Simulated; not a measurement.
**Na_i (8-fold void) (0) in a 54-atom cell of NaCl (Fm-3m)**

One charge state (0) of a self-interstitial in NaCl (Fm-3m), run in a cell of 54 host atoms with 1 Na put in.

Main program and level: unnamed code; plane-wave PAW DFT, PBEsol; relaxation and single points of a defect supercell.

### 1. Starting point

The cell holds 55 atoms: 28 Na and 27 Cl. Cell: a = 11.883 Å, b = 11.883 Å, c = 11.883 Å, α = 60.0°, β = 60.0°, γ = 60.0°. It derives from NaCl (space group Fm-3m). Nearest the centre at fractional (0.250, 0.250, 0.917): Na55 at 0.00 Å, Na25 at 2.43 Å, Cl2 at 2.43 Å, Na19 at 2.43 Å, Na7 at 2.43 Å, Cl12 at 2.43 Å, Cl24 at 2.43 Å, Na29 at 2.43 Å.

Known beforehand: the electronic dielectric constant, 2.56, and the static one, 6.02, from a response run on this crystal (DFPT, PBEsol) at that run's own cell.

The cell's shortest repeat is 11.9 Å.

The total moment is held at 1 μB.

### 2. Geometry, PBEsol

Random displacements of about 0.05 Å break the site symmetry at the start, so that the relaxation can reach a distorted minimum if there is one. Forces are taken at one point at (¼, ¼, ¼). The electron count is odd, so at least one spin is unpaired; this run locks the moment at 1 μB.

q0_M1.relax/input.yaml

```yaml
crystal:
  lattice:
    - [0.0, 8.4028819, 8.4028819]
    - [8.4028819, 0.0, 8.4028819]
    - [8.4028819, 8.4028819, 0.0]
  atoms:
    - { symbol: Na, position: [0.0, 0.0, 0.0] }
    - { symbol: Cl, position: [0.16666667, 0.16666667, 0.16666667] }
    - { symbol: Na, position: [0.0, 0.0, 0.33333333] }
    - { symbol: Cl, position: [0.16666667, 0.16666667, 0.5] }
    - { symbol: Na, position: [0.0, 0.0, 0.66666667] }
    - { symbol: Cl, position: [0.16666667, 0.16666667, 0.83333333] }
    - { symbol: Na, position: [0.0, 0.33333333, 0.0] }
    - { symbol: Cl, position: [0.16666667, 0.5, 0.16666667] }
    - { symbol: Na, position: [0.0, 0.33333333, 0.33333333] }
    - { symbol: Cl, position: [0.16666667, 0.5, 0.5] }
    - { symbol: Na, position: [0.0, 0.33333333, 0.66666667] }
    - { symbol: Cl, position: [0.16666667, 0.5, 0.83333333] }
    - { symbol: Na, position: [0.0, 0.66666667, 0.0] }
    - { symbol: Cl, position: [0.16666667, 0.83333333, 0.16666667] }
    - { symbol: Na, position: [0.0, 0.66666667, 0.33333333] }
    - { symbol: Cl, position: [0.16666667, 0.83333333, 0.5] }
    - { symbol: Na, position: [0.0, 0.66666667, 0.66666667] }
    - { symbol: Cl, position: [0.16666667, 0.83333333, 0.83333333] }
    - { symbol: Na, position: [0.33333333, 0.0, 0.0] }
    - { symbol: Cl, position: [0.5, 0.16666667, 0.16666667] }
    - { symbol: Na, position: [0.33333333, 0.0, 0.33333333] }
    - { symbol: Cl, position: [0.5, 0.16666667, 0.5] }
    - { symbol: Na, position: [0.33333333, 0.0, 0.66666667] }
    - { symbol: Cl, position: [0.5, 0.16666667, 0.83333333] }
    - { symbol: Na, position: [0.33333333, 0.33333333, 0.0] }
    - { symbol: Cl, position: [0.5, 0.5, 0.16666667] }
    - { symbol: Na, position: [0.33333333, 0.33333333, 0.33333333] }
    - { symbol: Cl, position: [0.5, 0.5, 0.5] }
    - { symbol: Na, position: [0.33333333, 0.33333333, 0.66666667] }
    - { symbol: Cl, position: [0.5, 0.5, 0.83333333] }
    - { symbol: Na, position: [0.33333333, 0.66666667, 0.0] }
    - { symbol: Cl, position: [0.5, 0.83333333, 0.16666667] }
    - { symbol: Na, position: [0.33333333, 0.66666667, 0.33333333] }
    - { symbol: Cl, position: [0.5, 0.83333333, 0.5] }
    - { symbol: Na, position: [0.33333333, 0.66666667, 0.66666667] }
    - { symbol: Cl, position: [0.5, 0.83333333, 0.83333333] }
    - { symbol: Na, position: [0.66666667, 0.0, 0.0] }
    - { symbol: Cl, position: [0.83333333, 0.16666667, 0.16666667] }
    - { symbol: Na, position: [0.66666667, 0.0, 0.33333333] }
    - { symbol: Cl, position: [0.83333333, 0.16666667, 0.5] }
    - { symbol: Na, position: [0.66666667, 0.0, 0.66666667] }
    - { symbol: Cl, position: [0.83333333, 0.16666667, 0.83333333] }
    - { symbol: Na, position: [0.66666667, 0.33333333, 0.0] }
    - { symbol: Cl, position: [0.83333333, 0.5, 0.16666667] }
    - { symbol: Na, position: [0.66666667, 0.33333333, 0.33333333] }
    - { symbol: Cl, position: [0.83333333, 0.5, 0.5] }
    - { symbol: Na, position: [0.66666667, 0.33333333, 0.66666667] }
    - { symbol: Cl, position: [0.83333333, 0.5, 0.83333333] }
    - { symbol: Na, position: [0.66666667, 0.66666667, 0.0] }
    - { symbol: Cl, position: [0.83333333, 0.83333333, 0.16666667] }
    - { symbol: Na, position: [0.66666667, 0.66666667, 0.33333333] }
    - { symbol: Cl, position: [0.83333333, 0.83333333, 0.5] }
    - { symbol: Na, position: [0.66666667, 0.66666667, 0.66666667] }
    - { symbol: Cl, position: [0.83333333, 0.83333333, 0.83333333] }
    - { symbol: Na, position: [0.25, 0.25, 0.916667] }
  host:
    repeats: [3, 3, 3]
    atoms:
      - { symbol: Na, position: [0.0, 0.0, 0.0] }
      - { symbol: Cl, position: [0.5, 0.5, 0.5] }
basis:
  ecutwfc: 420
  xc_grid: 2
hamiltonian:
  xc: pbesol
  pseudopotentials: { kind: paw, paw: { folder: soft_1 }, xc_functional: pbe }
kpoints:
  mp_grid: { grid: [1, 1, 1], shift: [0.25, 0.25, 0.25] }
magnetization:
  spin_polarized: true
  initial_magnetization: 1
  spin_locking: { lock_magnetization: hard }
scf:
  occupations: { method: fixed }
  max_iter: 80
output:
  forces: true
  charged_corrections:
    epsilon: 2.56
    static_epsilon: 6.02
    defect_position: [0.25, 0.25, 0.916667]
relax:
  f_tol: 0.02
  max_steps: 80
  random_displacement: { amplitude: 0.05, seed: 8463 }
checkpoint:
  write: "../q0_M1.relax.run"
  compress: false
  write_wavefunctions: true
  write_every: 100000
```

On the command line:

```console
> dft run input.yaml --threads 4 --pin off --max-ram 7536MiB --backend cpu --events-out ev --progress --plain --runs-dir out
```

Numbers of over 12 decimals in the logs are rounded to 6 here.

The program printed:

```text
[... repeated set-up lines and file paths are left out, and long positions are rounded to six places ...]
Engine: dft, aarch64-unknown-linux-gnu
Pseudopotentials: kind: paw
Pseudopotential: Na, paw, valence charge 9, recommended cutoff 420 eV (normal), soft_1/Na.paw
Pseudopotential: Cl, paw, valence charge 7, recommended cutoff 420 eV (normal), soft_1/Cl.paw
Functional definition: PBEsol
  exchange = pbesol_x
  correlation = pbesol_c
Crystal: 55 atoms, lattice volume = 1186.628 Å³
Basis set: ecut = 420 eV, 23289 PW (Γ), exchange–correlation on 160×160×160 points (8 copies of the dense FFT grid, shifted against one another)
Bands: 276, of which v1, the nominal top of the filled ones, is band 221 counted from 1 (220 counted from 0)
Symmetry: 1 space group operations
k-points: 1
Non-local potential: Na, projectors of the file, l = 0: 3, l = 1: 2, l = 2: 1
Non-local potential: Cl, projectors of the file, l = 0: 2, l = 1: 2, l = 2: 1
PAW form: soft (Blöchl's): semilocal exchange-correlation on the pseudo side does not see the compensation charge
PAW frozen core: Na, regenerated for the run's functional, and the local potential with it (the file was generated under x = pbe(κ = 0.804, μ = 0.219515), c = pbe(β = 0.066725))
PAW frozen core: Cl, regenerated for the run's functional, and the local potential with it (the file was generated under x = pbe(κ = 0.804, μ = 0.219515), c = pbe(β = 0.066725))
PAW one-centre angular grid: Na, 110 points (default); XC on 64 Gauss nodes
PAW one-centre angular grid: Cl, 110 points (default); XC on 64 Gauss nodes
Initial density: superposition of atomic densities (chi_scale 0.1, normalization cell, long waves kept (reshape's long-wave potential 0.26 eV rms))
Starting moments: Σ|m| = 1 μB on 55 of 55 sites
Initial wavefunctions: pseudopotential atomic-orbital guess
Functional: x = pbesol(κ = 0.804, μ = 0.123457), c = pbesol(β = 0.046)
SCF iter   1: F=—  HF=-70088.536735 eV  |F-HF|=—  |Δ(HF+E_count)|=         —  Δρ=3.87e-2 (↑3.66e-2 ↓3.87e-2)  dr2=6.18e1  dr2_m=2.21e-2  M=1.000 μB ∫|m|=1.001 μB  β_m=0.30  ethr=3.10e-3  ⟨swp⟩=6.0  Hψ=1604  notcnv=0  defer=102
preconditioner: auto → Resta (q_TF=auto, 2.313 Å⁻¹)  ε∞=3.6  [insulator: Δε(μ)=1.212 eV  Ē_g=8.577 eV  n_scr=258 (ndim 8)  ℏωp=13.8 eV  f_vac=0.000  ε∞_Penn≈3.6]
spin=Collinear: Resta preconditioning applied to the charge; magnetization (m = ρ↑ − ρ↓) channel mixes plain (no charge-response kernel on spin).
SCF iter   2: F=—  HF=-70070.544458 eV  |F-HF|=—  |Δ(HF+E_count)|=    1.80e1  Δρ=2.27e-2 (↑2.13e-2 ↓2.27e-2)  dr2=2.42e1  dr2_m=9.61e-3  M=1.000 μB ∫|m|=1.003 μB  β_m=0.52  ethr=3.10e-3  ⟨swp⟩=3.0  Hψ=993  notcnv=0  defer=102
SCF iter   3: F=—  HF=-70059.916674 eV  |F-HF|=—  |Δ(HF+E_count)|=    1.06e1  Δρ=4.55e-3 (↑4.46e-3 ↓4.55e-3)  dr2=1.22e0  dr2_m=7.65e-4  M=1.000 μB ∫|m|=1.023 μB  β_m=0.76  ethr=3.10e-3  ⟨swp⟩=4.0  Hψ=1496  notcnv=0  defer=105
SCF iter   4: F=—  HF=-70059.489265 eV  |F-HF|=—  |Δ(HF+E_count)|=   4.27e-1  Δρ=1.16e-3 (↑1.12e-3 ↓1.16e-3)  dr2=8.52e-2  dr2_m=3.85e-5  M=1.000 μB ∫|m|=1.037 μB  β_m=0.75  ethr=2.76e-4  ⟨swp⟩=3.5  Hψ=1066  notcnv=0  defer=107
SCF iter   5: F=—  HF=-70059.474197 eV  |F-HF|=—  |Δ(HF+E_count)|=   1.51e-2  Δρ=3.92e-4 (↑3.70e-4 ↓3.92e-4)  dr2=7.86e-3  dr2_m=6.55e-6  M=1.000 μB ∫|m|=1.038 μB  β_m=0.86  ethr=1.93e-5  ⟨swp⟩=3.5  Hψ=974  notcnv=0  defer=107
SCF iter   6: F=—  HF=-70059.479697 eV  |F-HF|=—  |Δ(HF+E_count)|=   5.50e-3  Δρ=8.70e-5 (↑8.70e-5 ↓8.55e-5)  dr2=3.50e-4  dr2_m=3.93e-7  M=1.000 μB ∫|m|=1.039 μB  β_m=0.93  ethr=1.78e-6  ⟨swp⟩=2.0  Hψ=745  notcnv=0  defer=107
SCF iter   7: F=—  HF=-70059.480254 eV  |F-HF|=—  |Δ(HF+E_count)|=   5.57e-4  Δρ=1.90e-5 (↑1.85e-5 ↓1.90e-5)  dr2=9.94e-6  dr2_m=2.29e-8  M=1.000 μB ∫|m|=1.039 μB  β_m=0.96  ethr=7.94e-8  ⟨swp⟩=2.0  Hψ=897  notcnv=0  defer=107
SCF iter   8: F=-70059.480268 eV  HF=-70059.480269 eV  |F-HF|=4.35e-7  |Δ(HF+E_count)|=   1.44e-5  Δρ=7.88e-6 (↑7.88e-6 ↓7.70e-6)  dr2=1.30e-6  dr2_m=8.92e-10  M=1.000 μB ∫|m|=1.039 μB  ethr=2.25e-9  ⟨swp⟩=4.5  Hψ=1537  notcnv=0
SCF 1 converged in 8 iterations: F = -70059.480268 eV  dr2 = 1.30e-6
  greatest PAW one-centre occupation: 0.999 electrons in one spin orbital (limit 2), on the Na atom at site 54 (counted from 0), in its partial waves of l = 0
relax step   1: F+E_penalty+E_count = -70059.48026810 eV  Δ(F+E_penalty+E_count) = +0.000e0 eV  max|allowed force component| = 1.010e0 eV/Å  Δτ_max = 0.0000 Å  (8 SCF iters, dr2 threshold 1.00e-5 eV, accepted)
[... the SCF cycles and remarks between the steps are left out from here to the last step ...]
relax step   2: F+E_penalty+E_count = -70060.35872438 eV  Δ(F+E_penalty+E_count) = -8.785e-1 eV  max|allowed force component| = 6.069e-1 eV/Å  Δτ_max = 0.1455 Å  (6 SCF iters, dr2 threshold 6.38e-5 eV, accepted)
relax step   3: F+E_penalty+E_count = -70060.87791237 eV  Δ(F+E_penalty+E_count) = -5.192e-1 eV  max|allowed force component| = 2.166e-1 eV/Å  Δτ_max = 0.2000 Å  (6 SCF iters, dr2 threshold 2.30e-5 eV, accepted)
relax step   4: F+E_penalty+E_count = -70060.97978825 eV  Δ(F+E_penalty+E_count) = -1.019e-1 eV  max|allowed force component| = 2.541e-2 eV/Å  Δτ_max = 0.1322 Å  (6 SCF iters, dr2 threshold 5.98e-6 eV, accepted)
SCF iter   1: F=—  HF=-70060.983943 eV  |F-HF|=—  |Δ(HF+E_count)|=         —  Δρ=4.60e-4 (↑4.22e-4 ↓4.60e-4)  dr2=7.13e-3  dr2_m=6.18e-6  M=1.000 μB ∫|m|=1.039 μB  β_m=0.30  ethr=1.71e-5  ⟨swp⟩=5.0  Hψ=1194  notcnv=0  defer=107
SCF iter   2: F=—  HF=-70060.982326 eV  |F-HF|=—  |Δ(HF+E_count)|=   1.62e-3  Δρ=3.28e-4 (↑3.00e-4 ↓3.28e-4)  dr2=3.61e-3  dr2_m=3.02e-6  M=1.000 μB ∫|m|=1.039 μB  β_m=0.65  ethr=1.62e-6  ⟨swp⟩=1.0  Hψ=590  notcnv=0  defer=107
SCF iter   3: F=—  HF=-70060.980761 eV  |F-HF|=—  |Δ(HF+E_count)|=   1.57e-3  Δρ=3.54e-5 (↑3.54e-5 ↓3.52e-5)  dr2=8.77e-5  dr2_m=6.81e-8  M=1.000 μB ∫|m|=1.039 μB  β_m=0.82  ethr=8.20e-7  ⟨swp⟩=2.0  Hψ=901  notcnv=0  defer=107
SCF iter   4: F=—  HF=-70060.981644 eV  |F-HF|=—  |Δ(HF+E_count)|=   8.83e-4  Δρ=1.54e-5 (↑1.54e-5 ↓1.54e-5)  dr2=1.92e-5  dr2_m=8.90e-9  M=1.000 μB ∫|m|=1.039 μB  β_m=0.74  ethr=1.99e-8  ⟨swp⟩=3.0  Hψ=677  notcnv=0  defer=106
SCF iter   5: F=—  HF=-70060.981639 eV  |F-HF|=—  |Δ(HF+E_count)|=   5.15e-6  Δρ=5.23e-6 (↑5.18e-6 ↓5.23e-6)  dr2=2.17e-6  dr2_m=1.16e-9  M=1.000 μB ∫|m|=1.039 μB  β_m=0.87  ethr=4.35e-9  ⟨swp⟩=2.0  Hψ=837  notcnv=0  defer=106
SCF iter   6: F=-70060.981638 eV  HF=-70060.981638 eV  |F-HF|=1.07e-8  |Δ(HF+E_count)|=   4.58e-7  Δρ=8.34e-7 (↑8.34e-7 ↓8.18e-7)  dr2=5.11e-8  dr2_m=3.90e-11  M=1.000 μB ∫|m|=1.039 μB  ethr=2.27e-11  ⟨swp⟩=3.0  Hψ=2223  notcnv=0
SCF 5 converged in 6 iterations: F = -70060.981638 eV  dr2 = 5.11e-8
relax step   5: F+E_penalty+E_count = -70060.98163836 eV  Δ(F+E_penalty+E_count) = -1.850e-3 eV  max|allowed force component| = 2.165e-3 eV/Å  Δτ_max = 0.0196 Å  (6 SCF iters, accepted)
NSCF: frozen V_eff on 1 k-points
the band table was solved once a step of the walk had ended and its energy, with any forces and stress, was formed, with the checks that follow a solve (2618 applications of the Hamiltonian). They found nothing against the state; [...]
SCF converged after 6 iterations
Stability checked in part: among states of this total moment the steps that led to this state did not find it unstable. No probe was made; neither looks for a lower state of another moment (fixed_total_moment; see scf.lower_state_search)
Magnetization: 1.0000 μB (221.0000 up, 220.0000 down)
Absolute magnetization: 1.0393 μB (∫|ρ↑−ρ↓|, with the PAW one-centre terms)
Spin contamination: 0.0004 ħ² per cell (⟨S²⟩ above its minimum at these occupations)
Per-site moments (μB) at R_I (Å): [(0.00622408, 1.138967), (0.00509911, 1.036756), (0.00656772, 1.139367), [... 52 left out ...]
Free energy (F): -70060.981638 eV
Harris-Foulkes:  -70060.981638 eV  (|F-HF|=1.07e-8)
Internal energy: -70060.981638 eV  (E = F + TS)
E sigma→0 (E₀):  -70060.981638 eV
Fermi energy:    6.373354 (↑ 6.373354, ↓ 1.251997) eV
--- Per-component energies (eV) ---
  E_band       = -6430.571127
  E_kinetic    = 7325.327379
  E_local      = -46388.012984  (includes V_loc(G=0)·N_el)
  E_nonlocal   = 8662.699181
  E_hartree    = 15636.364205
  E_xc         = -3915.082778
  E_vxc        = -4482.157854  (∫ρ·V_xc dr)
  E_paw        = -25263.421018  (= ΣΔE_a)
  E_vpaw       = -2821.166534  (= ΣTr[D̂ρ^β])
  E_aug_tail   = 0.003638  (compensation charges beyond the density's cutoff)
  E_ewald      = -26122.508358
  E_core_change = 3.649096  (= ΣΔE_core)
  E_smearing   = -0.000000  (= −TS)
  E_closure    = 0.000000  (closes the sum)
  Σ components = -70060.981638   (vs F -70060.981638, Δ=0.00e0)
--- Forces (eV/Å), atoms counted from 1 ---
  atom   1  Na     0.00007370    -0.00014771     0.00018852
  atom   2  Cl     0.00005106    -0.00029396     0.00071703
  [... 3 atoms left out ...]
  atom   6  Cl     0.00003489     0.00014697     0.00057283
  atom   7  Na     0.00162049    -0.00171076    -0.00158547
  [... 4 atoms left out ...]
  atom  12  Cl    -0.00008673     0.00002973    -0.00081632
  [... 6 atoms left out ...]
  atom  19  Na    -0.00166000     0.00149654    -0.00160260
  atom  20  Cl     0.00031435     0.00022989     0.00008660
  [... 3 atoms left out ...]
  atom  24  Cl     0.00044620     0.00027135    -0.00066693
  atom  25  Na     0.00185247     0.00174664     0.00149135
  [... 3 atoms left out ...]
  atom  29  Na    -0.00197035    -0.00216548     0.00179060
  [... 25 atoms left out ...]
  atom  55  Na    -0.00054199     0.00061036     0.00063933
  max |Σ_I F_I| component: 4.63e-6 eV/Å
--- Band table (eV) ---
  k-point 0 ↑: bands = ["-47.9367", "-47.6519", "-47.6505", "-47.6495", [... 268 left out ...] "11.0453", "11.0758", "11.1804", "11.2023"]
  k-point 0 ↓: bands = ["-47.9307", "-47.6468", "-47.6452", "-47.6442", [... 268 left out ...] "11.1066", "11.1351", "11.2419", "11.2618"]
--- Relaxed structure (5 steps of the walk, 5 accepted, 0 SCFs on fresh bases) ---
  F+E_penalty+E_count = -70060.98163836 eV   max|allowed force component| = 2.165e-3 eV/Å
  atoms:
    - { symbol: Na, position: [-0.002812, -0.002950, 0.002099] }
    - { symbol: Cl, position: [0.163529, 0.163372, 0.176345] }
    [... 3 atoms left out ...]
    - { symbol: Cl, position: [0.163380, 0.163270, 0.830945] }
    - { symbol: Na, position: [-0.044246, 0.347776, 0.015415] }
    [... 4 atoms left out ...]
    - { symbol: Cl, position: [0.163657, 0.508734, 0.830974] }
    [... 6 atoms left out ...]
    - { symbol: Na, position: [0.347890, -0.044269, 0.015392] }
    - { symbol: Cl, position: [0.503588, 0.162541, 0.171026] }
    [... 3 atoms left out ...]
    - { symbol: Cl, position: [0.508716, 0.163566, 0.830970] }
    - { symbol: Na, position: [0.347828, 0.347711, 0.015128] }
    [... 3 atoms left out ...]
    - { symbol: Na, position: [0.347987, 0.347766, 0.623371] }
    [... 25 atoms left out ...]
    - { symbol: Na, position: [0.249620, 0.249683, 0.917312] }
```

Elapsed: 1.7 min, on 4 threads of Arm Neoverse V2, shared host; peak memory 3.4 GiB.

Step by step:

| step | energy less that of the first step (eV) | largest force component (eV/Å) |
| --- | --- | --- |
| 1 | 0.0000 | 1.0101 |
| 2 | -0.8785 | 0.6069 |
| 3 | -1.3976 | 0.2166 |
| 4 | -1.4995 | 0.0254 |
| 5 | -1.5014 | 0.0022 |

The atoms that moved most (Å, from the sites as typed, ahead of the random displacement, the mean shift of all atoms taken out):

| atom | dx | dy | dz | length |
| --- | --- | --- | --- | --- |
| Na7 | 0.248 | -0.247 | -0.247 | 0.428 |
| Na19 | -0.246 | 0.247 | -0.246 | 0.427 |
| Na29 | -0.246 | -0.245 | 0.248 | 0.426 |
| Na25 | 0.245 | 0.245 | 0.246 | 0.424 |
| Cl6 | -0.052 | -0.052 | -0.053 | 0.091 |
| Cl2 | 0.050 | 0.051 | -0.051 | 0.088 |
| Cl12 | 0.050 | -0.049 | 0.051 | 0.087 |
| Cl24 | -0.049 | 0.049 | 0.050 | 0.086 |

The largest force component ends at 0.0022 eV/Å, within the tolerance of 0.02 eV/Å. The energy fell by 1.50 eV, counted from the randomly displaced start.

Neighbours of Na55 at the end:

| atom | distance (Å) |
| --- | --- |
| Cl6 | 2.513 |
| Cl2 | 2.513 |
| Cl12 | 2.514 |
| Cl24 | 2.514 |
| Na7 | 2.851 |
| Na29 | 2.852 |
| Na19 | 2.852 |
| Na25 | 2.853 |

[end of part 1 of 2]

[Logs are printed without paths, hosts, clocks, repeated set-up lines and the standing remarks that a program may print on its own settings, such as how far it seeks lower states.]

[Hosts, paths, dates, database ids (printed as entryN), source tags and the programs' standing remarks are cut or masked in the printed files.]

[A defect's name tells the site on which it was built; relaxed atoms can leave that site.]

[For some hosts the program warned that the k-mesh of the response run may be too coarse for force constants and the static dielectric constant; such warnings are not shown here.]
